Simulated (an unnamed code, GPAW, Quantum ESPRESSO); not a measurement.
# Monolayer T-SnBr2: surface electronic structure, part 8 of 8

Wanted: the bands by layer, the work function or ionisation potential, and valence spectra of monolayer T-SnBr2.

unnamed code, Quantum ESPRESSO 7.5 and GPAW 26.7.0; DFT, PBEsol, plane-wave PAW, default files, scalar-relativistic (the session's first sound run).

So far, gap on the k-mesh (eV): step 3 (relaxing the atoms, PBEsol) 1.97; step 4 (layer-resolved bands, DOS and potential, PBEsol) 1.97; step 5 (with spin–orbit coupling, PBEsol spin-orbit) 1.92; step 6 (Quantum ESPRESSO: self-consistent run) 1.98; step 10 (GPAW, plane waves, PBEsol, GPAW) 1.97.

## Step 11: GPAW with atomic orbitals (continued)

Level of this step: DFT, PBEsol, PAW datasets of GPAW, numerical atomic orbitals (LCAO), scalar-relativistic (GPAW).

From the valence-band maximum. The planar mean, electrostatic potential by z:

z (Å), planar mean, electrostatic potential (eV) and a bar from the least value:
```
      0.0       6.10 ##############################
      0.5       6.10 ##############################
      1.0       6.10 ##############################
      1.5       6.10 ##############################
      2.0       6.10 ##############################
      2.5       6.10 ##############################
      3.0       6.10 ##############################
      3.5       6.10 ##############################
      4.0       6.10 ##############################
      4.5       6.10 ##############################
      5.0       6.10 ##############################
      5.5       6.09 ##############################
      6.0       5.94 ##############################
      6.5       4.98 ############################
      7.0       0.49 ###################
      7.5      -7.34 ###
      8.0      -3.18 ###########
      8.5      -2.10 ##############
      9.0      -8.86 
      9.5      -6.76 ####
     10.0      -1.29 ###############
     10.5      -5.23 #######
     11.0      -5.62 ######
     11.5       2.53 #######################
     12.0       5.46 #############################
     12.5       6.02 ##############################
     13.0       6.10 ##############################
     13.5       6.10 ##############################
     14.0       6.10 ##############################
     14.5       6.10 ##############################
     15.0       6.10 ##############################
     15.5       6.10 ##############################
     16.0       6.10 ##############################
     16.5       6.10 ##############################
     17.0       6.10 ##############################
     17.5       6.10 ##############################
     18.0       6.10 ##############################
```

The DOS has structure finer than the step of the table below, so its rows give means over 1 eV, whole bins alone (the curve runs from -22.1 to 7.95 eV). Peaks (eV: height): -20.6: 46.6, -13.8: 11.2, -1.6: 12.6, -0.1: 6.35, 4.2: 6.15.

The DOS by E, zero at the valence-band maximum; means over each step:

E (eV), DOS (states/eV/cell) and a bar:
```
      -21        9.2 ##############################
      -20        0.8 ###
      -19        0.0 
      -18        0.0 
      -17        0.0 
      -16        0.0 
      -15        0.0 
      -14        4.0 #############
      -13        0.0 
      -12        0.0 
      -11        0.0 
      -10        0.0 
       -9        0.0 
       -8        0.0 
       -7        0.3 #
       -6        1.7 ######
       -5        0.0 
       -4        0.7 ##
       -3        3.3 ###########
       -2        5.4 ##################
       -1        0.7 ##
        0        1.9 ######
        1        0.0 
        2        0.1 
        3        1.8 ######
        4        3.3 ###########
        5        0.8 ###
        6        0.0
```

Levels are drawn here with a half width of 0.05 eV, so heights of A(k,E) don't compare between steps with other widths.

## Step 12: One cell, several programs

Same cell, functional and SCF mesh; potentials, basis and cutoffs are each program's own. Levels count from each run's own zero. The LCAO run uses a double-zeta polarised basis, which isn't converged: its levels can miss those of plane waves by tenths of an eV or more, filled ones included.

| quantity | unnamed code | QE | GPAW | GPAW LCAO |
| --- | --- | --- | --- | --- |
| ionisation potential, upper face (eV) | 6.34 | 6.35 | 6.34 | 6.10 |
| level at K (eV) | -3.35 | -3.34 | -3.35 | -3.37 |
| level at K (eV) | -2.93 | -2.93 | -2.94 | -2.97 |
| level at K (eV) | -1.69 | -1.69 | -1.70 | -1.68 |
| level at K (eV) | 0.00 | 0.00 | 0.00 | 0.00 |
| level at Γ (eV) | -1.79 | -1.79 | -1.80 | -1.79 |
| level at Γ (eV) | -1.67 | -1.67 | -1.68 | -1.67 |
| level at Γ (eV) | -1.65 | -1.65 | -1.66 | -1.67 |
| level at Γ (eV) | -0.62 | -0.62 | -0.62 | -0.54 |
| level at M (eV) | -2.45 | -2.45 | -2.46 | -2.45 |
| level at M (eV) | -1.64 | -1.64 | -1.64 | -1.62 |
| level at M (eV) | -1.63 | -1.64 | -1.64 | -1.62 |
| level at M (eV) | -0.48 | -0.48 | -0.48 | -0.43 |

## Step 13: Summary of results

```yaml
ionisation_potential: 6.34 eV
electron_affinity_kohn_sham: 4.37 eV
```

**Reading.** The valence top of monolayer T-SnBr2 lies 6.34 eV below the vacuum and the lowest empty level 4.37 eV without spin–orbit coupling (6.33 and 4.41 eV with it). The gap on the path is indirect, from K to Γ; with spin–orbit coupling it is indirect, from K to Γ, 1.92 eV. The scalar-relativistic gap is 0.15 eV wider than in the crystal as given, the usual direction, since the bands that disperse along the stacking narrow in few sheets; relaxation of the sheet may add to it. At 21.2 eV the valence spectrum has its highest listed peaks within 10.8 eV at 0.2 eV (Br 4p), 1.7 eV (Br 4p) and 2.5 eV (Br 4p). At 1486.7 eV the valence spectrum has its highest listed peaks within 13 eV at 0.2 eV (Br 4p), 1.7 eV (Br 4p) and 2.5 eV (Br 4p), and the deeper Sn 4d line at 20.6 eV is higher still (without the spin–orbit splitting that a measurement shows). The shell named is the one with most of the intensity, cross sections included, not always the one with most states there. In the main run, from 1486.7 eV towards hard X-rays the Br 4s share grows by 18 points, as its cross section falls more slowly with photon energy than those of the shells it gains on. With spin-orbit coupling on, the ionisation potential stays within 0.02 eV. The plane-wave programs agree on the ionisation potential, upper face to 0.01 eV. Over the 12 levels in this table, those of QE differ from the unnamed code's by 0.002 eV on average and 0.004 eV at most, matching each to the nearest level within 0.3 eV. Over the 12 levels in this table, those of GPAW differ from the unnamed code's by 0.004 eV on average and 0.008 eV at most, matching each to the nearest level within 0.3 eV. Over the 12 levels in this table, those of GPAW LCAO differ from the unnamed code's by 0.023 eV on average and 0.081 eV at most, matching each to the nearest level within 0.3 eV. The structure comes from a computed Materials Project entry, not from a measurement. The in-plane lattice is the parent's, not this functional's own, and band edges are sensitive to such strain. Semilocal functionals put filled localised shells such as Sn 4d too near the top of the filled states. The affinity uses the Kohn–Sham gap, which is too small, so the true affinity is lower and the true ionisation potential usually higher.

Measured cost of this study's runs, whether or not they are used above (SnBr2, 3 atoms), on shared hosts:

| program | run | level | k-mesh | cutoff | hardware | wall time |
| --- | --- | --- | --- | --- | --- | --- |
| unnamed code | SCF, states at listed k-points, fields at the nuclei and DOS | PBEsol | 6×6×1 | 420 eV | 4 threads of Arm Neoverse V2 | 4.5 s |
| unnamed code | SCF and bands | PBEsol, spin-orbit | 6×6×1 | 420 eV | 4 threads of Arm Neoverse V2 | 55 s |

Each time is that of one step. Some steps read the files of earlier runs, which need not all be listed here.

[Logs are printed without paths, hosts, clocks, repeated set-up lines and the standing remarks that a program may print on its own settings, such as how far it seeks lower states.]

[Hosts, paths, dates, database ids (printed as entryN), source tags and the programs' standing remarks are cut or masked in the printed files.]

[Maps of the electrostatic potential energy from the unnamed code leave out the sawtooth potential of an applied field or a dipole correction, so their vacuum need not be flat; work functions include it.]
